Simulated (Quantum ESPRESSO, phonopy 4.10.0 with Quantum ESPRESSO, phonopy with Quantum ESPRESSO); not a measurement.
# PbF2 (Fluorocronite): linear response and finite displacements, part 2 of 2

Wanted: force constants of PbF2 (Fluorocronite) by two methods.

Quantum ESPRESSO 7.5; DFT LDA, scalar-relativistic, plane waves, PseudoDojo norm-conserving pseudopotentials.

So far. Step 9 (Modes with the sum rule): The rule moves no optical mode by more than 0.1 cm⁻¹. Step 12 (The LO-TO splitting (1 0 0)): The field moves one mode, from 131 to 334 cm⁻¹; the others stay. The relaxed cell has a = 5.811 Å (conventional setting).

The database entry behind the starting cell differs from later determinations by our own check (0.1 to 0.3 % short, probably kX units), so it need not match the best structure at ambient conditions.

### 14. A changed mass

Force constants don't depend on the masses, so an isotope effect costs no new response.

File matdyn.in:

```
&input
   asr = 'crystal'
   flfrc = 'x.fc'
   flfrq = 'x.freq'
   flvec = 'x.modes'
   q_in_band_form = .true.
   q_in_cryst_coord = .true.
   amass(1) = 207.2
   amass(2) = 37.997
/
8
  0.0000000   0.0000000   0.0000000   8  ! GAMMA
 -0.0000000   0.5000000   0.5000000   8  ! X
 -0.0000000   0.6250000   0.3750000   1  ! U
 -0.3750000   0.3750000   0.0000000   8  ! K
  0.0000000   0.0000000   0.0000000   8  ! GAMMA
 -0.0000000   0.5000000   0.0000000   8  ! L
 -0.2500000   0.5000000   0.2500000   8  ! W
 -0.0000000   0.5000000   0.5000000   1  ! X
```

On the command line:

```sh
$ matdyn.x -in matdyn.in > matdyn.out
```

The job ended after 0.59 s (1 thread of Intel Xeon 6975P-C (Granite Rapids), shared host).

Matdyn.x, sum rule crystal. The phonon branches at the labelled points (cm⁻¹):

```
    point  branch 1  branch 2  branch 3  branch 4  branch 5  branch 6  branch 7  branch 8  branch 9
        Γ         0         0         0       100       100       185       185       185       254
  halfway        53        53        98       107       107       149       156       156       246
        X        66        66        97       115       115       127       127       136       239
  halfway        65        73        98       120       125       125       127       132       232
        U        64        88       100       118       123       130       132       148       212
jump to K        64        88       100       118       123       130       132       148       212
  halfway        51        62        93       102       132       150       157       162       226
        Γ         0         0         0       100       100       185       185       185       254
  halfway        44        44        84       117       117       160       164       164       235
        L        50        50       102       102       104       141       166       166       217
  halfway        60        82       106       111       120       120       149       175       199
        W        69       101       104       104       124       125       125       178       192
  halfway        67        78        99       119       124       125       130       138       224
        X        66        66        97       115       115       127       127       136       239
```

The top of the path falls from 338 to 254 cm⁻¹, a ratio of 0.75; a mode of that atom alone would give 0.71.

### 15. Displaced cells

Forces on all atoms of a supercell with one atom moved give a row of the force constants; symmetry keeps the number of cells small.

phonopy's generate_displacements, with the cell and distance of the script printed below, gave the displaced supercells; each was written as a pw.x input.

File disp-001.in:

```
&control
   calculation = 'scf'
   prefix = 'x'
   outdir = './tmp'
   pseudo_dir = './pseudo'
   tprnfor = .true.
/
&system
   ibrav = 0
   nat = 24
   ntyp = 2
   ecutwfc = 84.0
   occupations = 'fixed'
   nbnd = 114
/
&electrons
   conv_thr = 1.0d-10
   mixing_beta = 0.7
   electron_maxstep = 100
/
ATOMIC_SPECIES
 Pb    207.2000  Pb.upf
 F      18.9984  F.upf
CELL_PARAMETERS angstrom
    -5.811057122    0.000000000    5.811057122
     0.000000000    5.811057122    5.811057122
    -5.811057122    5.811057122    0.000000000
ATOMIC_POSITIONS crystal
 Pb     0.002433660   0.000000000   0.000000000
 Pb     0.500000000   0.000000000   0.000000000
 Pb     0.000000000   0.500000000   0.000000000
 Pb     0.500000000   0.500000000   0.000000000
 Pb     0.000000000   0.000000000   0.500000000
 Pb     0.500000000   0.000000000   0.500000000
 Pb     0.000000000   0.500000000   0.500000000
 Pb     0.500000000   0.500000000   0.500000000
 F      0.375000000   0.375000000   0.375000000
 F      0.875000000   0.375000000   0.375000000
 F      0.375000000   0.875000000   0.375000000
 F      0.875000000   0.875000000   0.375000000
 F      0.375000000   0.375000000   0.875000000
 F      0.875000000   0.375000000   0.875000000
 F      0.375000000   0.875000000   0.875000000
 F      0.875000000   0.875000000   0.875000000
 F      0.125000000   0.125000000   0.125000000
 F      0.625000000   0.125000000   0.125000000
 F      0.125000000   0.625000000   0.125000000
 F      0.625000000   0.625000000   0.125000000
 F      0.125000000   0.125000000   0.625000000
 F      0.625000000   0.125000000   0.625000000
 F      0.125000000   0.625000000   0.625000000
 F      0.625000000   0.625000000   0.625000000
K_POINTS automatic
 3 3 3 0 0 0
```

On the command line:

```sh
$ OMP_NUM_THREADS=1 pw.x -in disp-001.in > disp-001.out
```

Run time: 14 min. Hardware: 1 thread.

### 16. Displaced cells

disp-002.in, as its differences from disp-001.in of step 15:

```diff
@@ -28,3 +28,3 @@
 ATOMIC_POSITIONS crystal
- Pb     0.002433660   0.000000000   0.000000000
+ Pb     0.000000000   0.000000000   0.000000000
  Pb     0.500000000   0.000000000   0.000000000
@@ -36,3 +36,3 @@
  Pb     0.500000000   0.500000000   0.500000000
- F      0.375000000   0.375000000   0.375000000
+ F      0.377433660   0.375000000   0.375000000
  F      0.875000000   0.375000000   0.375000000
```

On the command line:

```sh
$ OMP_NUM_THREADS=1 pw.x -in disp-002.in > disp-002.out
```

Elapsed: 19 min, on 1 thread.

Read from the output:

| Item | Value |
| --- | --- |
| gap on the k-mesh | 4.276 eV |

### 17. Force constants by phonopy

Forces over shifts give the constants, and symmetry fills in the rest; only wavevectors that fit the supercell are exact.

This step: DFT LDA, scalar-relativistic, plane waves, PseudoDojo norm-conserving pseudopotentials (phonopy 4.10.0 with Quantum ESPRESSO 7.5).

File phonons.py:

```python
import numpy as np
from ase.io import read
from phonopy import Phonopy
from phonopy.structure.atoms import PhonopyAtoms

cell = PhonopyAtoms(symbols=['Pb', 'F', 'F'],
                    cell=[[-2.90552856, 0.0, 2.90552856], [0.0, 2.90552856, 2.90552856], [-2.90552856, 2.90552856, 0.0]],
                    scaled_positions=[[0.0, 0.0, 0.0], [0.75, 0.75, 0.75], [0.25, 0.25, 0.25]])
ph = Phonopy(cell, supercell_matrix=np.diag([2, 2, 2]), primitive_matrix=np.eye(3))
ph.generate_displacements(distance=0.02)
n = len(ph.supercells_with_displacements)
print('displaced supercells:', n, 'of', len(ph.supercell), 'atoms')
forces = np.array([read(f'disp-{i + 1:03d}.out', format='espresso-out').get_forces() for i in range(n)])
ph.forces = forces - forces.mean(axis=1, keepdims=True)
ph.produce_force_constants()
ph.symmetrize_force_constants()
ph.run_mesh([2, 2, 2], is_gamma_center=True)
for q, w, f in zip(ph.mesh.qpoints, ph.mesh.weights, ph.mesh.frequencies):
    print('q', np.round(q, 4), 'weight', w, 'THz', np.round(f, 3))
ph.run_mesh([15, 15, 15], is_gamma_center=True)
ph.run_thermal_properties(temperatures=[100, 300, 600, 900], cutoff_frequency=0.05)
for t, F, S, C in zip(*ph.thermal_properties.thermal_properties):
    print(f'T {t:.0f} K  F {F:.3f} kJ/mol  S {S:.3f} J/K/mol  Cv {C:.3f} J/K/mol')
```

On the command line:

```sh
$ python phonons.py
```

Read from the output:

```
mean frequency                                                     : 164.6 cm⁻¹
Debye temperature (second moment)                                  : 336 K
logarithmic mean frequency                                         : 144.8 cm⁻¹
highest optical zone-centre mode (no LO-TO term)                   : 261.9 cm⁻¹
lowest optical zone-centre mode                                    : 131.4 cm⁻¹
lowest mode on the q mesh (acoustic ones at the zone centre apart) : 51.04 cm⁻¹
zero-point energy per atom                                         : 30.61 meV
vibrational entropy at 300 K                                       : 34.80 J/(mol atoms K)
```

No LO-TO term; unit eigenvectors of the mass-weighted matrix. The modes at Γ (shares of kinetic energy by element, %):

```
mode  frequency (cm⁻¹)  symmetry  Pb %  F %
   1               0.0       T1u    85   15
   2               0.0       T1u    85   15
   3               0.0       T1u    85   15
   4             131.4       T1u    15   85
   5             131.4       T1u    15   85
   6             131.4       T1u    15   85
   7             261.9       T2g     0  100
   8             261.9       T2g     0  100
   9             261.9       T2g     0  100
```

Frequencies (cm⁻¹) at each irreducible wavevector; negative means imaginary. Frequencies by wavevector:

```
q (fractions)  star  mode 1  mode 2  mode 3  mode 4  mode 5  mode 6  mode 7  mode 8  mode 9
        0 0 0     1       0       0       0   131.4   131.4   131.4   261.9   261.9   261.9
     -0.5 0 0     4   51.04   51.04   118.5   140.7   140.7   174.1   235.6   235.6   306.5
  -0.5 -0.5 0     3   65.97   65.97   136.1   137.7   162.9   162.9   179.2   179.2   337.9
```

Phonopy, LO-TO term from ph.x's tensors. The phonon branches at the labelled points (cm⁻¹):

```
    point  branch 1  branch 2  branch 3  branch 4  branch 5  branch 6  branch 7  branch 8  branch 9
        Γ         0         0         0       131       131       262       262       262       334
  halfway        53        53       102       150       150       210       220       220       334
        X        66        66       136       138       163       163       179       179       338
  halfway        66        73       131       139       169       177       177       181       328
        U        64        89       118       142       174       184       186       209       300
jump to K        64        89       118       142       174       184       186       209       300
  halfway        51        62        97       145       185       212       221       230       306
        Γ         0         0         0       131       131       262       262       262       334
  halfway        45        45        89       162       162       225       232       232       318
        L        51        51       119       141       141       174       236       236       306
  halfway        60        82       114       152       162       170       211       245       281
        W        69       104       104       143       175       177       177       252       271
  halfway        67        78       127       140       168       177       180       196       317
        X        66        66       136       138       163       163       179       179       338
```

The phonon density of states has structure finer than the step of the table below, so its rows give means over 10 cm⁻¹, whole bins alone (the curve runs from -10 to 358 cm⁻¹). Peaks (cm⁻¹: height): F 149.7: 0.0737, 172.8: 0.0820, 230.7: 0.0482, 304.7: 0.0202; Pb 61.7: 0.0764, 115.0: 0.0481.

Phonopy on the run's constants, 17x17x17 mesh, Gaussian sigma 2.6 cm-1. Phonon density of states against wavenumber; means over each step; values in 1/cm⁻¹/cell:

```
wavenumber (cm⁻¹)        F       Pb
                0   6.8e-6   5.0e-5
               10   2.8e-5   1.8e-4
               20   1.3e-4   8.8e-4
               30   2.8e-4  0.00270
               40   5.3e-4  0.00877
               50   9.3e-4   0.0363
               60   7.7e-4   0.0704
               70   3.9e-4   0.0403
               80   4.1e-4   0.0229
               90   5.2e-4   0.0196
              100   7.7e-4   0.0167
              110  0.00163   0.0382
              120  0.00123   0.0276
              130  0.00164  0.00730
              140   0.0240  0.00120
              150   0.0662   8.5e-4
              160   0.0445   7.9e-4
              170   0.0714   7.9e-4
              180   0.0602   5.0e-4
              190   0.0369   2.4e-4
              200   0.0313   1.4e-4
              210   0.0309   1.0e-4
              220   0.0333   8.1e-5
              230   0.0453   1.2e-4
              240   0.0355   1.9e-4
              250   0.0124   4.3e-5
              260  0.00222   5.5e-7
              270  0.00553   3.2e-5
              280   0.0120   1.0e-4
              290   0.0152   2.0e-4
              300   0.0188   3.9e-4
              310   0.0171   6.7e-4
              320   0.0145   8.6e-4
              330   0.0119   8.3e-4
              340  0.00182   8.3e-5
              350   1.4e-6        0
```

Harmonic thermodynamic functions per atom, summed by phonopy over a mesh off the zone centre; melting is ignored. Thermodynamic functions:

```
T (K)  F_vib (meV/atom)  S (J/mol-atom/K)  C_V (J/mol-atom/K)
    0             30.61                 0                   0
   50             29.94             4.116               7.605
  100             25.71             12.23               15.93
  200              5.68             25.58               21.85
  300            -25.88              34.8               23.47
  400            -65.66             41.65               24.09
  500            -111.7             47.06               24.39
  600            -162.9             51.53               24.56
  700            -218.3             55.32               24.66
  800            -277.4             58.62               24.73
  900            -339.7             61.53               24.77
 1000            -404.8             64.14                24.8
```

The path and the densities of states were interpolated afterwards from the same force constants, with ph.x's ε∞ and Born charges for the LO-TO term.

### 18. Side by side: QE ph.x and QE displaced cells

Numbers from this step:

```yaml
root_mean_square_difference: 0.09 cm⁻¹
largest_difference: 0.15 cm⁻¹
root_mean_square_difference_on_the_path: 0.1 cm⁻¹
largest_difference_on_the_path: 0.2 cm⁻¹
```

The 12 of 24 modes that differ most. Frequencies side by side:

```
q (reciprocal lattice)  mode  QE ph.x (cm⁻¹)  QE displaced cells (cm⁻¹)
                 0 0 0     4           131.3                      131.4
                 0 0 0     5           131.3                      131.4
                 0 0 0     6           131.3                      131.4
                 0 0 0     7           261.8                      261.9
                 0 0 0     8           261.8                      261.9
                 0 0 0     9           261.8                      261.9
              0 0 -0.5     4           140.6                      140.7
              0 0 -0.5     5           140.6                      140.7
              0 0 -0.5     6             174                      174.1
           0 -0.5 -0.5     4           137.6                      137.7
           0 -0.5 -0.5     5           162.8                      162.9
           0 -0.5 -0.5     6           162.8                      162.9
```

The two runs side by side. Further quantities:

```
                 quantity  QE ph.x  QE displaced cells
CPU time (s, shared host)     1500                2000
```

The interpolated bands of the two lie on top of each other.

At the solved wavevectors the largest difference (acoustic modes at Γ apart) is 0.04 % of the highest mode.

### 19. What came out

```
space group after relaxation                                       : Fm-3m
volume per atom                                                    : 16.4 Å³
gap on the k-mesh                                                  : 4.28 eV
highest optical zone-centre mode (no LO-TO term)                   : 261.8 cm⁻¹
lowest optical zone-centre mode                                    : 131.3 cm⁻¹
highest mode moved by the LO-TO term                               : 334.2 cm⁻¹
mean high-frequency dielectric constant                            : 3.44
largest Born charge in size (third of the trace)                   : 3.23 e
mean static dielectric constant                                    : 22.3
q mesh                                                             : 2×2×2
lowest mode on the q mesh (acoustic ones at the zone centre apart) : 51.0 cm⁻¹
zero-point energy per atom                                         : 30.6 meV
heat capacity at 300 K                                             : 23.5 J/(mol atoms K)
vibrational entropy at 300 K                                       : 34.8 J/(mol atoms K)
imaginary modes on the q mesh                                      : none
```

**Reading.** QE ph.x and QE displaced cells agree to 0.15 cm⁻¹ (0.04 % of the highest mode compared) on all solved modes but the acoustic ones at Γ, without the LO-TO term. PbF2 (Fluorocronite) is dynamically stable on the 2×2×2 mesh; its spectrum reaches 338 cm⁻¹. At the LDA level the optical modes of PbF2 (Fluorocronite) at the zone centre (no LO-TO term) run from 131 to 262 cm⁻¹. Along the directions run, the highest mode that the macroscopic field moves lies at 334 cm⁻¹. Lattice motion raises the mean dielectric constant from 3.444 to 22.31. The Born charge of Pb is 3.227 e against a formal charge of +2: displacements drive charge along the bonds, a mark of mixed ionic and covalent bonding and of large LO-TO splittings. Of the 6 optical modes, 3 are infrared active alone and 3 are Raman active alone; inversion symmetry keeps the two sets apart. These are harmonic frequencies at zero temperature: anharmonic shifts and linewidths and thermal expansion are left out. Spin-orbit coupling is left out, which can matter for the heavy elements here. The q mesh stands for a supercell only 8.2 Å across, so branches between the solved wavevectors are rough.

[Host names and launcher messages were left out of these logs when they were recorded.]

[Logs are printed without paths, hosts, clocks, repeated set-up lines and the standing remarks that a program may print on its own settings, such as how far it seeks lower states.]

[Hosts, paths, dates, database ids (printed as entryN), source tags and the programs' standing remarks are cut or masked in the printed files.]
